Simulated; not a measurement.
# The substitutional impurity Sc_Al in AlN (P6_3mc) at charge −1, part 2 of 2

Wanted: the geometry of Sc_Al at charge −1 in AlN (P6_3mc), and the states that it brings. We take a cell of 72 host atoms with 1 Al taken out and 1 Sc put in.

Plane-wave PAW DFT, r2SCAN and HSE06; relaxation and single points of a defect supercell at fixed charge in a uniform background.

So far: Set-up; Relaxing the atoms, r2SCAN.

## 3. Relaxation, HSE06

Level of this step: plane-wave PAW DFT, HSE06; relaxation of all atoms of a supercell at fixed charge in a uniform background; PAW set soft_1.

A change of functional changes the forces, most of all where a carrier localises, so the structure is relaxed again under HSE06.

qm1_M1.hrelax/input.yaml reads:

```yaml
crystal:
  checkpoint: "../qm1_M1.relax.run"
  host: checkpoint
total_charge: -1
basis:
  ecutwfc: 420
  xc_grid: 2
hamiltonian:
  xc: hse06
  pseudopotentials: { kind: paw, paw: { folder: soft_1 } }
kpoints:
  mp_grid: { grid: [1, 1, 1], shift: [0.25, 0.25, 0.25] }
magnetization:
  spin_polarized: true
  initial_magnetization: 1
  spin_locking: { lock_magnetization: hard }
scf:
  occupations: { method: fixed }
  max_iter: 100
output:
  forces: true
  charged_corrections:
    epsilon: [4.49, 4.49, 4.72]
    static_epsilon: [8.15, 8.15, 9.65]
    defect_position: [0.444444, 0.555556, 0.499602]
relax:
  f_tol: 0.03
  max_steps: 40
  escape_saddle: false
checkpoint:
  write: "../qm1_M1.hrelax.run"
  compress: false
  write_wavefunctions: true
  write_every: 100000
```

On the command line:

```bash
$ dft run input.yaml --threads 8 --pin off --max-ram 18841MiB --backend cpu --events-out ev --progress --plain --runs-dir out
```

Numbers of over 12 decimals in the logs are rounded to 6 here.

Log:

```text
[...]
Warning: kpoints.mp_grid.shift: disabling space-group detection — at a shift other than 0 and half a step a hybrid functional's run that is held to the crystal's symmetry can end above its lowest state, and by default nothing tells of it, so the full k-mesh [...]
crystal.checkpoint: the structure is that of <dir>, a `relax` run, at its step 8: its result, under r2scan at a charge of -1 e; 72 atoms read, 1 with a starting moment; this deck's functional is hse06; [...]
exact exchange: scf.exx.singularity resolves to wigner_seitz, which cuts the screened interaction at the faces of the exchange supercell's Wigner-Seitz cell, so that each pair interacts once, at the shortest of its separations (the periodic images that this [...]
[...]
davidson cushion auto → on  (no smearing: the cushion is to keep the highest requested band from converging to the state above it; pin scf.eigensolver.cushion to override)
Crystal: 72 atoms, lattice volume = 748.907 Å³
Basis set: ecut = 420 eV, 14685 PW (Γ), exchange–correlation on 128×128×144 points (8 copies of the dense FFT grid, shifted against one another)
Bands: 221, of which v1, the nominal top of the filled ones, is band 149 counted from 1 (148 counted from 0)
Symmetry: 1 space group operations
k-points: 1
[...]
Starting moments: Σ|m| = 1 μB on 1 of 72 sites
[...]
SCF iter  14: F=-34859.982264 eV  HF=-34859.982264 eV  |F-HF|=4.91e-8  |Δ(HF+E_count)|=   5.74e-8  Δρ=1.64e-6 (↑1.64e-6 ↓1.23e-6)  dr2=7.21e-8  dr2_m=5.25e-9  M=1.000 μB ∫|m|=1.060 μB  ethr=6.91e-11  ⟨swp⟩=4.5  Hψ=1376  notcnv=0
SCF 1 converged in 14 iterations: F = -34859.982264 eV  dr2 = 7.21e-8
[...]
Starting moments: Σ|m| = 1 μB on 1 of 72 sites; this step starts from the density that it was given
[...]
Exchange kernel: α = 0.2500, screened, ω = 0.2079 Å⁻¹, Wigner–Seitz truncation, v(0) = 858.6100 eV·Å³, q-mesh 1×1×1, nearest image of the exchange supercell L = 9.32 Å, pair-density grid 45×45×48, without the augmentation charges, whose exchange is taken in [...]
Frozen-core exchange: fock
[...]
SCF iter   6: F=-34876.961507 eV  HF=-34876.961537 eV  |F-HF|=2.96e-5  |Δ(HF+E_count)|=   2.25e-5  Δρ=3.81e-5 (↑3.81e-5 ↓2.58e-5)  dr2=3.73e-5  dr2_m=1.78e-6  M=1.000 μB ∫|m|=1.071 μB  ethr=5.46e-8  ⟨swp⟩=5.0  Hψ=1421  notcnv=0
SCF 2 stopped early in 6 iterations: F = -34876.961507 eV  dr2 = 3.73e-5
  Residual-converged pass: ⟨swp⟩=3.0  Hψ=1125  notcnv=0  max |occ|·‖R‖ = 3.2e-6 eV (tolerance 6.7e-6 eV)  dr2=3.75e-5  dr2_m=1.78e-6  dr2_onsite=2.03e-6  max |Δocc| = 0.0e0
hybrid outer 1: dexx = +1.145e-1 eV, tail = 1.26e-4 eV
SCF iter   1: F=—  HF=-34876.960773 eV  |F-HF|=—  |Δ(HF+E_count)|=         —  Δρ=1.84e-5 (↑1.84e-5 ↓1.36e-5)  dr2=8.35e-6  dr2_m=4.64e-7  M=1.000 μB ∫|m|=1.070 μB  β_m=0.30  ethr=2.12e-7  ⟨swp⟩=4.0  Hψ=1001  notcnv=0
[...]
SCF iter   5: F=-34876.960774 eV  HF=-34876.960774 eV  |F-HF|=2.84e-8  |Δ(HF+E_count)|=   1.96e-8  Δρ=1.44e-6 (↑1.44e-6 ↓7.58e-7)  dr2=3.79e-8  dr2_m=4.13e-9  M=1.000 μB ∫|m|=1.070 μB  ethr=4.34e-11  ⟨swp⟩=7.5  Hψ=1207  notcnv=0  defer=10
SCF 3 converged in 5 iterations: F = -34876.960774 eV  dr2 = 3.79e-8
[...]
hybrid outer 2: dexx = +2.030e-6 eV, tail = 9.33e-8 eV, Δε = 8.31e-3 eV (about 2.98e-4 eV left of the loop's levels), ΔF = 6.04e-3 eV/Å (tail 1.19e-3)
this state was not tested for a lower state beside it, because the functional holds exact exchange (a hybrid, or Hartree-Fock), whose exchange loop this test does not read (fock_operator); [...]
relax step   1: F+E_penalty+E_count = -34876.96077362 eV  Δ(F+E_penalty+E_count) = +0.000e0 eV  max|allowed force component| = 6.856e-2 eV/Å  Δτ_max = 0.0000 Å  (25 SCF iters, accepted)
[...]
SCF iter   5: F=-34876.961720 eV  HF=-34876.961721 eV  |F-HF|=4.37e-7  |Δ(HF+E_count)|=   1.01e-6  Δρ=1.15e-5 (↑1.15e-5 ↓6.90e-6)  dr2=1.06e-6  dr2_m=2.41e-7  M=1.000 μB ∫|m|=1.071 μB  ethr=3.02e-9  ⟨swp⟩=5.5  Hψ=1199  notcnv=0  defer=1
SCF 4 stopped early in 5 iterations: F = -34876.961720 eV  dr2 = 1.06e-6
[...]
hybrid outer 1: dexx = +2.649e-3 eV, tail = 3.86e-6 eV
SCF iter   1: F=—  HF=-34876.961701 eV  |F-HF|=—  |Δ(HF+E_count)|=         —  Δρ=3.96e-6 (↑3.44e-6 ↓3.96e-6)  dr2=4.66e-7  dr2_m=2.68e-8  M=1.000 μB ∫|m|=1.071 μB  β_m=0.30  ethr=6.49e-9  ⟨swp⟩=7.0  Hψ=1080  notcnv=0
SCF iter   2: F=-34876.961701 eV  HF=-34876.961701 eV  |F-HF|=3.74e-8  |Δ(HF+E_count)|=   5.37e-8  Δρ=2.49e-6 (↑2.10e-6 ↓2.49e-6)  dr2=7.79e-8  dr2_m=1.77e-8  M=1.000 μB ∫|m|=1.071 μB  ethr=1.52e-10  ⟨swp⟩=6.5  Hψ=1190  notcnv=0  defer=5
SCF 5 converged in 2 iterations: F = -34876.961701 eV  dr2 = 7.79e-8
[...]
relax step   2: F+E_penalty+E_count = -34876.96170071 eV  Δ(F+E_penalty+E_count) = -9.271e-4 eV  max|allowed force component| = 2.661e-2 eV/Å  Δτ_max = 0.0038 Å  (7 SCF iters, accepted)
hybrid SCF converged: 2 outer / 7 inner (+0 warm-up), last move |dexx| = 8.31e-8 eV, tail = 2.03e-7 eV
Magnetization: 1.0000 μB (149.0000 up, 148.0000 down)
Absolute magnetization: 1.0731 μB (∫|ρ↑−ρ↓|, with the PAW one-centre terms)
[...]
Per-site moments (μB) at R_I (Å): [(-2.256608411681802e-5, 0.776383), (0.00102959, 0.763353), (2.536961932247203e-5, 0.777081), [... 69 left out ...]
Free energy (F): -34876.961701 eV
[...]
Internal energy: -34876.961701 eV  (E = F + TS)
E sigma→0 (E₀):  -34876.961701 eV
Fermi energy:    11.038685 (↑ 11.038685, ↓ 6.367868) eV
[...]
--- Forces (eV/Å), atoms counted from 1 ---
  atom   1  Al    -0.00094610     0.00260493    -0.00282762
  atom   2  Al    -0.00198762    -0.00494960    -0.00173429
  [... 6 atoms left out ...]
  atom   9  Al    -0.00103222    -0.00063200    -0.01290441
  [... 1 atom left out ...]
  atom  11  N      0.01941598     0.00738353     0.00616804
  [... 22 atoms left out ...]
  atom  34  Sc    -0.01413247    -0.00320939    -0.00025235
  atom  35  N      0.01759651     0.01153462     0.00974674
  atom  36  N     -0.00118632    -0.00073270    -0.01237806
  atom  37  Al    -0.00324169     0.00458971     0.00287129
  [... 2 atoms left out ...]
  atom  40  N     -0.00158009    -0.00177127     0.00341797
  [... 2 atoms left out ...]
  atom  43  N      0.02034386     0.00292213     0.01771533
  [... 14 atoms left out ...]
  atom  58  Al     0.01370808    -0.02283895    -0.01130489
  [... 7 atoms left out ...]
  atom  66  Al    -0.01231754     0.02661647    -0.01040670
  [... 6 atoms left out ...]
  max |Σ_I F_I| component: 4.81e-4 eV/Å
[...]
--- Band table (eV) ---
[...]
guard bands above this table: 21 of the run's 221 bands. The solve was not asked for them (output.publish_guard_bands: true or output.eigenvalues: true publishes all)
--- Relaxed structure (2 steps of the walk, 2 accepted, 0 SCFs on fresh bases) ---
  F+E_penalty+E_count = -34876.96170071 eV   max|allowed force component| = 2.661e-2 eV/Å
  atoms:
    - { symbol: Al, position: [0.222554, 0.111023, 0.250110], spin: 0.0 }
    - { symbol: Al, position: [0.107530, 0.220551, 0.499774], spin: 0.0 }
    [... 6 atoms left out ...]
    - { symbol: Al, position: [0.218769, 0.442776, 0.250084], spin: 0.0 }
    [... 1 atom left out ...]
    - { symbol: N, position: [0.204489, 0.435918, 0.436801], spin: 0.0 }
    [... 22 atoms left out ...]
    - { symbol: Sc, position: [0.458351, 0.562525, 0.496567], spin: 1.0 }
    - { symbol: N, position: [0.562652, 0.428646, 0.428547], spin: 0.0 }
    - { symbol: N, position: [0.444569, 0.555334, 0.192748], spin: 0.0 }
    - { symbol: Al, position: [0.557366, 0.446051, 0.753332], spin: 0.0 }
    [... 2 atoms left out ...]
    - { symbol: N, position: [0.442314, 0.554315, 0.708722], spin: 0.0 }
    [... 2 atoms left out ...]
    - { symbol: N, position: [0.562687, 0.801181, 0.428851], spin: 0.0 }
    [... 14 atoms left out ...]
    - { symbol: Al, position: [0.772767, 0.560302, 0.502228], spin: 0.0 }
    [... 7 atoms left out ...]
    - { symbol: Al, position: [0.772714, 0.879140, 0.502431], spin: 0.0 }
    [... 6 atoms left out ...]
```

Wall time 5.2 min (8 threads of Arm Neoverse V1, shared host); peak memory 3.2 GiB; 39 min of CPU time.

Hardly anything moved in the relaxation; the energy changed by under 0.2 meV an atom.

The largest force component ends at 0.0266 eV/Å, within the tolerance of 0.03 eV/Å. The energy fell by 0.00 eV.

Neighbours of Sc34 at the end:

```csv
atom,distance (Å)
N35,2.043
N43,2.046
N40,2.116
N11,2.134
Al66,2.941
Al58,2.941
N36,3.027
Al41,3.078
Al33,3.081
Al45,3.093
Al37,3.093
Al9,3.124
Al26,3.133
Al42,3.135
```

## 4. Levels and charges at this geometry

This run also reports how far each state near the gap is spread, and the spin density at the nuclei.

qm1_M1.hyb/input.yaml reads:

```yaml
crystal:
  checkpoint: "../qm1_M1.hrelax.run"
  host: checkpoint
total_charge: -1
basis:
  ecutwfc: 420
  xc_grid: 2
hamiltonian:
  xc: hse06
  pseudopotentials: { kind: paw, paw: { folder: soft_1 } }
kpoints:
  mp_grid: { grid: [1, 1, 1], shift: [0.25, 0.25, 0.25] }
magnetization:
  spin_polarized: true
  initial_magnetization: 1
  spin_locking: { lock_magnetization: hard }
scf:
  occupations: { method: fixed }
  max_iter: 100
output:
  forces: true
  charged_corrections:
    epsilon: [4.49, 4.49, 4.72]
    static_epsilon: [8.15, 8.15, 9.65]
    defect_position: [0.444444, 0.555556, 0.499602]
  eigenvalues: true
  eigenstates: { localisation: true }
  populations: true
  efg: {}
  write_density: true
  write_potential: true
  volumetric_format: npy
checkpoint:
  read: "../qm1_M1.hrelax.run"
  write: "../qm1_M1.hyb.run"
  compress: false
  write_wavefunctions: false
  write_every: 100000
```

Log:

```text
[...]
Warning: checkpoint.read: spin seed differs: saved <digest>, current <digest>; [...]
[...]
Crystal: 72 atoms, lattice volume = 748.907 Å³
Basis set: ecut = 420 eV, 14685 PW (Γ), exchange–correlation on 128×128×144 points (8 copies of the dense FFT grid, shifted against one another)
Bands: 221, of which v1, the nominal top of the filled ones, is band 149 counted from 1 (148 counted from 0)
Symmetry: 1 space group operations
k-points: 1
[...]
Stability of the state it starts from, as read at its close in the collinear treatment: not read, because the functional holds exact exchange (a hybrid, or Hartree-Fock), whose exchange loop this test does not read (fock_operator); its run was given moments
[...]
Frozen-core exchange: fock
[...]
atom  66  Al V_zz =    +0.855204   η = 0.9600   by run symmetry: not_imposed
[...]
F Makov-Payne    = n/a  (the rows are of the electrons' constant alone; dft place-levels tells what screens the charge)
[...]
--- Band table (eV) ---
[...]
--- Löwdin populations: 72 sites ---
  site symbol       q [e]    m [muB]
     0     Al      1.8924     0.0009
     1     Al      1.9101     0.0121
  [... 6 atoms left out ...]
     8     Al      1.9135     0.0032
  [... 1 atom left out ...]
    10      N      6.0557     0.0155
  [... 22 atoms left out ...]
    33     Sc      9.9630     0.3740
    34      N      6.0159     0.0128
    35      N      6.0444    -0.0005
    36     Al      1.9109     0.0063
  [... 2 atoms left out ...]
    39      N      6.0209     0.0037
  [... 2 atoms left out ...]
    42      N      6.0205     0.0073
  [... 14 atoms left out ...]
    57     Al      1.9946     0.1342
  [... 7 atoms left out ...]
    65     Al      1.9966     0.1457
  [... 6 atoms left out ...]
  spilling = 0.008460 (of n_electrons = 297.000000)
[key lines of the parts left out:]
Magnetization: 1.0000 μB (149.0000 up, 148.0000 down)
Free energy (F): -34876.961701 eV
Fermi energy:    11.038691 (↑ 11.038691, ↓ 6.367884) eV
```

The job ended after 2.4 min (8 threads; peak memory 3 GiB; 17 min of CPU time).

In the SCF lines HF is the Harris–Foulkes energy and dr2 the Hartree energy of the density residual, in eV; the loop may stop once dr2 is under the threshold and the program's other checks hold. Hψ counts applications of the Hamiltonian.

From eigenstates.tsv, first k-point; energies on the run's zero. The participation number counts the atoms that a state is spread over, of 72; bands count from 0.

```csv
spin,band,energy (eV),occupation,participation,largest share on,share
down,142,5.922,1.00,39.8,N19,0.06
down,143,5.963,1.00,38.2,N11,0.05
down,144,6.016,1.00,31.4,N43,0.10
down,145,6.106,1.00,32.0,N11,0.09
down,146,6.260,1.00,18.6,N40,0.11
down,147,6.368,1.00,8.6,N35,0.25
down,148,12.793,0.00,16.1,Sc34,0.22
down,149,12.882,0.00,25.8,Sc34,0.16
down,150,13.096,0.00,43.8,Sc34,0.10
down,151,13.137,0.00,20.4,Sc34,0.19
down,152,13.217,0.00,56.2,Sc34,0.05
up,143,5.945,1.00,37.6,N11,0.05
up,144,6.002,1.00,32.5,N43,0.09
up,145,6.094,1.00,32.1,N11,0.09
up,146,6.242,1.00,19.4,N40,0.11
up,147,6.344,1.00,8.9,N35,0.24
up,148,11.039,1.00,7.2,Sc34,0.32
up,149,12.752,0.00,12.2,Sc34,0.26
up,150,12.944,0.00,25.2,Sc34,0.17
up,151,13.050,0.00,20.5,Sc34,0.19
up,152,13.129,0.00,33.9,Sc34,0.13
up,153,13.200,0.00,34.0,Sc34,0.13
```

Under HSE06 at one point at (¼, ¼, ¼), the highest filled state is spin up, spread over 7 of 72 atoms, and the lowest empty one, 1.71 eV above it, is spin up, spread over 12 of 72 atoms.

Valence electrons by atom (Löwdin), nearest atoms first, with the excess over far atoms of the same element, which can also hold differences between inequivalent host sites (the log counts sites from 0):

```csv
atom,distance from the centre (Å),electrons,excess
Sc34,0.12,9.963,-
N11,2.04,6.056,-0.001
N40,2.08,6.021,-0.036
N35,2.10,6.016,-0.041
N43,2.10,6.021,-0.036
Al66,3.04,1.997,0.103
Al58,3.04,1.995,0.101
N36,3.06,6.044,-0.012
```

The largest moments in the atoms' spheres: Sc34 0.17, N67 0.03, N64 0.02, N72 0.02, N35 0.01, Al66 0.01 μB.

Isotropic hyperfine couplings from the contact spin densities (Fermi contact term with core polarisation, no dipolar part), the largest:

```csv
atom,isotope,distance from the centre (Å),contact spin density (e/Å³),A (MHz)
Sc34,45Sc,0.12,0.275,44.2
Al53,27Al,5.35,0.163,28.2
Al61,27Al,5.35,0.148,25.5
N67,14N,3.69,0.433,20.7
Al13,27Al,3.11,0.113,19.5
N64,14N,3.68,0.307,14.7
N72,14N,3.68,0.268,12.8
Al18,27Al,5.38,0.0739,12.8
Al58,27Al,3.04,0.0656,11.3
Al66,27Al,3.04,0.0576,9.9
```

Spin density in the ac plane at fractional y = 0.556, through the centre, with atoms of Al and N and Sc within 0.45 Å of it.

Ten even steps from '_' (-0.01 e/Å³) to '@' (0.21 e/Å³), each cell a mean:
```
____________________________________________________
____________________________________________________
____________________________________________________
____________________________________________________
____________________________________________________
____________________________________________________
________________________..__________________________
______________________________________..::__________
______________________________....______..__________
____________________________::::::....______________
______________________::....------::..______________
____________________--**++::::::::::..______________
__________________::@@@@++..__....__________________
____________________::......________________________
____________________________________________________
____________________________________________________
____________________________________________________
____________________________________________________
____________________________________________________
____________________________________________________
____________________________________________________
____________________________________________________
____________________________________________________
____________________________________________________
```
Columns run along a (9.3 Å), rows up along c (10.0 Å). Atoms in or near the plane, at fractional coordinates: Al at (0.11, 0.50), N at (0.11, 0.19), Al at (0.11, 0.00), N at (0.11, 0.69), Sc at (0.46, 0.50), N at (0.44, 0.19), Al at (0.44, 0.00), N at (0.44, 0.71), Al at (0.77, 0.50), N at (0.78, 0.19), Al at (0.78, 0.00), N at (0.78, 0.69).

Valence density in the ac plane at fractional y = 0.556, through the centre, with atoms of Al and N and Sc within 0.45 Å of it. It is the smooth field of the valence electrons, not physical close to the nuclei.

Ten steps, logarithmic in the rise over the least value, from '0' (0.1 e/Å³) to '9' (7.5 e/Å³), each cell a mean:
```
32001344331002344331012344
32112334332112344321112344
21111223221111233221112233
11111111111111112111111121
12232211123443211123332111
34565321246765321245654311
46787432357886422357875322
46887421247876321357875322
35675321135654211246764211
23443210013443211124442100
12222111125886311221122111
21001222248998522210002333
32002333347998533321013344
32112333324675333321123344
21111223211221222221112233
11111112111111112111111122
12222211122332111122222111
34555321235654311235554212
46787422347876422357875322
46887421247886422357876322
35675321235765311246764211
23443210123443210134543100
12222111112222111122222111
21001233321001233220002233
```
Columns run along a (9.3 Å), rows up along c (10.0 Å). Atoms in or near the plane, at fractional coordinates: Al at (0.11, 0.50), N at (0.11, 0.19), Al at (0.11, 0.00), N at (0.11, 0.69), Sc at (0.46, 0.50), N at (0.44, 0.19), Al at (0.44, 0.00), N at (0.44, 0.71), Al at (0.77, 0.50), N at (0.78, 0.19), Al at (0.78, 0.00), N at (0.78, 0.69).

Electrostatic potential energy in the ac plane at fractional y = 0.556, through the centre, with atoms of Al and N and Sc within 0.45 Å of it. With pseudopotentials it is smooth inside the atoms' cores, unlike the true potential.

Values in eV, 13 rows by 16 columns, each cell a mean:
```
  1  -1  -2   3   9   5  -2   0  -1   8   8  -2   1  -3   6   9
  9   7   7   9  10  10   7   6   9  10  10   8   6   7  10  10
  7   9   9   7   2   6   7   5   8   3   3   8   8   9   5   2
  3 -24 -22   4   1   4 -20 -33  -3   2   2  -4 -30 -14   4   1
  7 -16 -14   8   9  10  -1  -9   6  10  10   3 -18  -4  10   9
  3  -1  -2   5  10   7  -8 -19  -5   8   9  -1  -1  -1   8  10
 -2   7   4   0  10   4 -27 -38 -23   5   6  -2   9  -2   6   9
  6  -1   0   8  11   9  -3 -12  -1   9  10   3  -1   3  10  10
  9  10  10   9   8   9   9   9   9   8   9  10  10  10   8   7
  5  -4  -2   5  -1   4   0  -7   5   2   2   5  -4   3   2  -2
  3 -31 -27   5   6   7 -20 -34  -3   6   6  -6 -36 -18   7   6
  8  -4  -2   8  10   9   1  -4   6  10  10   5  -6   2  10  10
 -2   4   2   0   9   3  -1   5  -3   8   7  -3   5  -2   4   9
```
Columns run along a (9.3 Å; values clipped at the 3rd and 97th percentile), rows up along c (10.0 Å). Atoms in or near the plane, at fractional coordinates: Al at (0.11, 0.50), N at (0.11, 0.19), Al at (0.11, 0.00), N at (0.11, 0.69), Sc at (0.46, 0.50), N at (0.44, 0.19), Al at (0.44, 0.00), N at (0.44, 0.71), Al at (0.77, 0.50), N at (0.78, 0.19), Al at (0.78, 0.00), N at (0.78, 0.69).

## 5. What came out

```json
{
 "charge": "−1",
 "total moment": "1.00 μB, locked in the input",
 "energy gained in the first finished relaxation of this state as set up": "3.92 eV, from the randomly displaced start",
 "largest displacement from the ideal sites (HSE06)": "0.23 Å, counted against the far atoms",
 "neighbours of Sc34 (HSE06)": "N 2.04, N 2.05, N 2.12, N 2.13, Al 2.94, Al 2.94 Å",
 "move of Sc34 off its site": "0.11 Å",
 "highest filled state at the first k-point": "spin up, spread over 7 of 72 atoms",
 "lowest empty state at the first k-point": "1.71 eV above it, spin up, spread over 12 of 72 atoms",
 "largest moment in an atom's sphere": "0.17 μB on Sc34, 0.1 Å from the centre",
 "largest contact hyperfine coupling": "44 MHz (45Sc, Sc34)"
}
```

At charge −1 the cell relaxes by 3.92 eV from its start (a figure that depends in part on that start) in its first finished relaxation; after the last one (HSE06) atoms stand up to 0.23 Å from the ideal sites; at the first k-point the highest filled state is spread over 7 of 72 atoms and the lowest empty one lies 1.71 eV above it. The energy fell by 3.923 eV from the randomly displaced start; against the sites as typed, N43 ends farthest off, by 0.23 Å, once the mean shift is taken out. Keep in mind: one k-point off the zone centre stands for the whole zone.

[Logs are printed without paths, hosts, clocks, repeated set-up lines and the standing remarks that a program may print on its own settings, such as how far it seeks lower states.]

[Hosts, paths, dates, database ids (printed as entryN), source tags and the programs' standing remarks are cut or masked in the printed files.]

[A defect's name tells the site on which it was built; relaxed atoms can leave that site.]

[For some hosts the program warned that the k-mesh of the response run may be too coarse for force constants and the static dielectric constant; such warnings are not shown here.]
